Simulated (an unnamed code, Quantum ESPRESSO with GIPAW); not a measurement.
# C_Q, η_Q and the second-order shift of 35Cl in BiClO

A plane-wave PAW calculation (PBEsol, the unnamed code) gives this electric field gradient, in 10²¹ V/m² and Cartesian axes, at one Cl site of BiClO (atom 3; bound to Bi4; site symmetry 4mm):

```
      1.6444        0.0000        0.0000
      0.0000        1.6444        0.0000
      0.0000        0.0000       -3.2888
```

35Cl has spin 3/2, Q = -0.08112 barn and |γ|/2π = 4.1765 MHz/T. The cell is the P4/nmm form of a database entry, atoms relaxed, static and at 0 K, with no spin-orbit coupling beside its heavy atoms. The PAW files were made for PBE.

**Task.** Find C_Q, η_Q and ν_Q, and the shift and width of the central transition under fast MAS at 9.4 T and 20 T.

1. The tensor is symmetric and traceless. Its eigenvalues, ordered by size, are V_xx = 1.6444, V_yy = 1.6444 and V_zz = -3.2888.

2. η_Q = (V_xx − V_yy)/V_zz = 0.000.

3. C_Q = eQV_zz/h. One unit of 10²¹ V/m² with one barn gives 24.18 MHz, so C_Q = 24.18 × −0.08112 × −3.2888 = 6.451 MHz. A spectrum shows its size, not its sign.

4. ν_Q = 3C_Q/[2I(2I−1)] = 3.225 MHz in size, and P_Q = |C_Q|√(1 + η²/3) = 6.451 MHz.

5. The resonances lie at ν0 = 39.26 and 83.53 MHz, so ν_Q/ν0 is 0.082 at most and second order holds. The centre of gravity moves by δ_Q = −(3/40)(P_Q/ν0)² F × 10⁶ ppm, with F = [I(I+1) − 3/4]/[I²(2I−1)²] = 0.3333: -675 ppm at 9.4 T and -149 ppm at 20 T.

6. Summing the second-order term over orientations gives a full width of 1446 ppm (57 kHz) and 319 ppm (27 kHz). In ppm both fall as 1/B²: (9.4/20)² = 0.221. The spinning rate must pass the static width for this shape to show cleanly.

Cost of the run (unnamed code, SCF and fields at the nuclei, PBEsol, BiClO, 6 atoms, k-mesh 7×7×4, cutoff 420 eV): 4.2 s of wall time on 4 threads of Arm Neoverse V1, shared host.

[Banner, clock, file and message-heading lines were taken out of the pw.x and gipaw.x logs.]

[Logs are printed without paths, hosts, clocks, repeated set-up lines and the standing remarks that a program may print on its own settings, such as how far it seeks lower states.]

[Hosts, paths, dates, database ids (printed as entryN), source tags and the programs' standing remarks are cut or masked in the printed files.]

[This study's Quantum ESPRESSO runs used a patched development version (8.0dev).]
